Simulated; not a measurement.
# MgS (Niningerite, Fm-3m): from the cell to its phonons, part 2 of 2

Wanted: phonon frequencies of MgS (Niningerite, Fm-3m) and what follows from them.

DFT PBEsol, scalar-relativistic, plane waves, PAW.

So far. Step 3 (Tight relaxation): The forces vanish by symmetry and the pressure is 0.003 GPa, within the tolerances set. The cell now holds 17.39 Å³/atom. The relaxed cell has a = 5.182 Å (conventional setting).

## (4) Linear response at the zone centre

The zone centre is the only wavevector solved here; it holds the modes that light can see, as far as symmetry allows. The response to a homogeneous field gives the Born charges and the dielectric tensor.

File input.yaml:

```yaml
crystal:
  lattice:
    - [0.0, 2.5909905693, 2.5909905693]
    - [2.5909905693, 0.0, 2.5909905693]
    - [2.5909905693, 2.5909905693, 0.0]
  atoms:
    - { symbol: Mg, position: [0.0, 0.0, 0.0] }
    - { symbol: S, position: [0.5, 0.5, 0.5] }
kpoints:
  mp_grid: { grid: [8, 8, 8] }
hamiltonian:
  xc: pbesol
scf:
  occupations: { method: fixed }
output:
  eigenvalues: true
phonons:
  method: dfpt
  dielectric: true
  rigid_motions: translations
```

On the command line:

```bash
dft run input.yaml --threads 4 --pin off --max-ram 7168MiB --backend cpu --events-out ev --progress --plain --runs-dir out
```

Numbers of over 12 decimals in the logs are rounded to 6 here.

The log of the run:

```text
[...]
Crystal: 2 atoms, lattice volume = 34.788 Å³
Basis set: ecut = 420 eV, 645 PW (Γ), exchange–correlation on 50×50×50 points (8 copies of the dense FFT grid, shifted against one another)
Bands: 12, of which v1, the nominal top of the filled ones, is band 8 counted from 1 (7 counted from 0)
Symmetry: 48 space group operations
k-points: 59 of 512 (irreducible under 8 space group operations, time reversal used)
[...]
SCF iter   1: F=—  HF=-2799.920734 eV  |F-HF|=—  |Δ(HF+E_count)|=         —  Δρ=3.82e-3  dr2=6.98e-3  ethr=1.77e-3  ⟨swp⟩=5.3  Hψ=3818  notcnv=0  defer=100
[...]
SCF iter   7: F=-2799.917650 eV  HF=-2799.917650 eV  |F-HF|=9.09e-13  |Δ(HF+E_count)|=  1.30e-10  Δρ=7.48e-8  dr2=1.93e-12  ethr=1.00e-12  ⟨swp⟩=6.0  Hψ=2764  notcnv=0
SCF 1 converged in 7 iterations: F = -2799.917650 eV  dr2 = 1.93e-12
[...]
DFPT response loops at Γ: preconditioner auto → none (the input reference at scf.mixing.eps_inf says where Resta's filter doesn't serve); β = 0.50; Broyden in place of MSR1
── the response to a field inside a basis, on 8×8×8 k-points: an SCF that follows is theirs, and a resumed run solves both again ──
Bands: 9, of which v1, the nominal top of the filled ones, is band 8 counted from 1 (7 counted from 0)
k-points: 60 of 512 (irreducible under 12 space group operations)
[...]
Eigensolver: Dense (60 Hₖ)
SCF iter   1: F=—  HF=-2799.916531 eV  |F-HF|=—  |Δ(HF+E_count)|=         —  Δρ=1.21e-4  dr2=8.59e-7  ethr=1.00e-1
[...]
SCF iter   3: F=-2799.916534 eV  HF=-2799.916534 eV  |F-HF|=1.15e-8  |Δ(HF+E_count)|=   7.19e-7  Δρ=9.77e-6  dr2=1.33e-8  ethr=1.11e-9
SCF 1 converged in 3 iterations: F = -2799.916534 eV  dr2 = 1.33e-8
[...]
SCF converged after 7 iterations
Free energy (F): -2799.917650 eV
[...]
Internal energy: -2799.917650 eV  (E = F + TS)
E sigma→0 (E₀):  -2799.917650 eV
Fermi energy:    6.477740 eV
[...]
--- Band table (eV; the first three rows and the last of 59) ---
  k-point 0: bands = [... 4 lower, -6.2739, 6.4777, 6.4777, 6.4777, 10.1678, 14.2831, 14.2831, 14.2831]
  k-point 1: bands = [... 4 lower, -6.1173, 5.4015, 6.3724, 6.3724, 10.9721, 13.9733, 14.5382, 14.5382]
  k-point 2: bands = [... 4 lower, -5.6925, 3.6012, 6.1436, 6.1436, 11.3466, 14.1918, 14.1918, 14.7379]
  k-point 58: bands = [... 4 lower, -4.4807, 3.1486, 3.1486, 4.0526, 11.7237, 14.3091, 14.3091, 14.4836]
--- Phonons (Γ-DFPT): 2 representative perturbations + reference, on 59 of 512 k-points (Σ response iterations 6) ---
  k mesh reduced under 8 symmetry operations, with k and −k counted as one. Each operation leaves every solved perturbation unchanged. A smaller set is not considered because the run solves the response to a homogeneous field
  ASR residual: 3.416e-5 → 0.000e0 eV/Å²; symmetrization residual: 3.584e-6 eV/Å²
  ASR residual per site (eV/Å²): 3.42e-5 2.23e-5
  Γ frequencies (cm⁻¹): 0.00 0.00 0.00 242.63 242.63 242.63
  ε∞ (high-frequency dielectric tensor):
        5.529552    -0.000000     0.000000
       -0.000000     5.529552     0.000000
        0.000000     0.000000     5.529552
  ε⁰ (static dielectric tensor: ions relaxed, cell fixed):
       14.808892    -0.000000    -0.000000
       -0.000000    14.808892     0.000000
       -0.000000     0.000000    14.808892
  ε⁰ − ε∞ (ionic part):
        9.279341    -0.000000    -0.000000
       -0.000000     9.279341     0.000000
       -0.000000     0.000000     9.279341
  softest optical mode at Γ: 242.63 cm⁻¹; the repairs (sum rule, projections) moved no ω² at Γ by more than (0.79 cm⁻¹)²
  Born effective charges Z* (e; rows j = field, columns β = displacement):
    site 0:
         2.31061    0.00000   -0.00000
        -0.00000    2.31061   -0.00000
        -0.00000   -0.00000    2.31061
    site 1:
        -2.31061   -0.00000    0.00000
         0.00000   -2.31061    0.00000
         0.00000    0.00000   -2.31061
  Z* charge neutrality: 2.114e-4 e pre-enforcement
  solved inside a basis spanned on kpoints, on 8×8×8 k-points, its susceptibility summed on 12×12×12: ε∞ is read to err by 1.4e-2, Z* by 1.1e-2 e (field_mesh: kpoints solves on kpoints); Z* is corrected for what the basis lacks
  optical modes at Γ without the LO–TO term, one row a degenerate level:
      ω (cm⁻¹)  modes    IR ((D/Å)²/amu)
        242.63      3            26.7292
  optical modes at Γ + LO–TO along q̂ = [1.0000, 0.0000, 0.0000]:
      ω (cm⁻¹)  modes    IR ((D/Å)²/amu)
        242.63      2            17.8195
        397.06      1             8.9097
  optical modes at Γ + LO–TO along q̂ = [0.0000, 1.0000, 0.0000]:
      ω (cm⁻¹)  modes    IR ((D/Å)²/amu)
        242.63      2            17.8195
        397.06      1             8.9097
  optical modes at Γ + LO–TO along q̂ = [0.0000, 0.0000, 1.0000]:
      ω (cm⁻¹)  modes    IR ((D/Å)²/amu)
        242.63      2            17.8195
        397.06      1             8.9097
```

It took 5.9 s on 4 threads of Arm Neoverse V2, shared host; peak memory 0.46 GiB; 21 s of CPU time.

The column dr2 measures how far the density is from self-consistency, as an energy; F and HF (Harris–Foulkes) agree once it is small.

This step gave:

| Property | Result |
| --- | --- |
| sum-rule residual before enforcement | 3.42e-5 eV/Å² |
| miss of the charge sum rule | 2.11e-4 e |
| estimated error of the dielectric tensor | 0.01380 |
| estimated error of the Born charges | 0.01061 e |
| point group | m-3m |
| highest optical mode at the zone centre (no LO-TO term) | 242.6 cm⁻¹ |
| lowest optical zone-centre mode | 242.6 cm⁻¹ |
| mean high-frequency dielectric constant | 5.530 |
| largest Born charge (third of the trace) | 2.311 e |
| mean static dielectric constant | 14.81 |
| top of the zone-centre spectrum with the field | 397.1 cm⁻¹ |

Without the LO-TO term. Patterns of degenerate modes are one choice out of their space. Modes at Γ, with each element's share of the kinetic energy:

```tsv
mode	frequency (cm⁻¹)	symmetry	Mg %	S %
1	0.0	acoustic	43	57
2	0.0	acoustic	43	57
3	0.0	acoustic	43	57
4	242.6	T1u	57	43
5	242.6	T1u	57	43
6	242.6	T1u	57	43
```

Displacements in mode 6 (242.6 cm⁻¹), the largest set to 1:
```
Mg1  0.00  1.00 -0.94
S2   0.00 -0.76  0.72
```

Optical modes at the zone centre, without and with the macroscopic field of the longitudinal modes; each column is sorted by frequency, so a row need not hold one and the same mode. Modes with and without the field, by row:

```tsv
rank among optical modes	no field (cm⁻¹)	q along (1, 0, 0) (cm⁻¹)
1	242.6	242.6
2	242.6	242.6
3	242.6	397.1
```

Born charge (rows field, columns displacement) (e), principal values of the symmetric part by kind of site:

```tsv
atom	atoms with these values	low	middle	high	mean
Mg1	1	2.31	2.31	2.31	2.31
S2	1	-2.31	-2.31	-2.31	-2.31
```

In full for Mg1:

```
2.31 0.00 0.00
0.00 2.31 0.00
0.00 0.00 2.31
```

High-frequency dielectric tensor:

```
5.53 0.00 0.00
0.00 5.53 0.00
0.00 0.00 5.53
```

Static dielectric tensor (ions relaxed, fixed cell):

```
14.81  0.00  0.00
 0.00 14.81  0.00
 0.00  0.00 14.81
```

Transverse modes. Lines of the infrared spectrum (strongest = 100):

```tsv
position (cm⁻¹)	label	relative intensity
243	T1u	100
```

Before it was imposed, the acoustic sum rule was missed by 3.4e-5 eV/Å² and the charge sum rule by 2.1e-4 e. Small misses are needed for a sound result but don't prove that mesh and cutoff are converged. The lowest optical mode is real, 243 cm⁻¹.

## (5) Outcome

```yaml
space_group_after_relaxation_within_0p01_a: Fm-3m
volume_per_atom: 17.4 Å³
gap_on_the_k_mesh: 2.73 eV
highest_optical_mode_at_the_zone_centre_no_lo_to_term: 243 cm⁻¹
top_of_the_zone_centre_spectrum_with_the_field: 397 cm⁻¹
lowest_optical_zone_centre_mode: 243 cm⁻¹
mean_high_frequency_dielectric_constant: 5.53
mean_static_dielectric_constant: 14.8
largest_born_charge_third_of_the_trace: 2.31 e
imaginary_modes_at_gamma_the_only_wavevector_solved: none
```

What this shows: The structure is stable against zone-centre distortions, since no mode there is imaginary; other wavevectors were not solved, so zone-boundary instabilities are untested. Without the field, the optical modes at Γ form one degenerate level at 243 cm⁻¹. No dispersion was computed. With the macroscopic field of the longitudinal modes the top of the zone-centre spectrum lies at 397 cm⁻¹, against 243 cm⁻¹ without it. Lattice motion raises the mean dielectric constant from 5.530 to 14.81. The strongest infrared line is at 243 cm⁻¹. These are harmonic frequencies at zero temperature: anharmonic shifts, linewidths and thermal expansion are left out.

[Logs are printed without paths, hosts, clocks, repeated set-up lines and the standing remarks that a program may print on its own settings, such as how far it seeks lower states.]

[Hosts, paths, dates, database ids (printed as entryN), source tags and the programs' standing remarks are cut or masked in the printed files.]
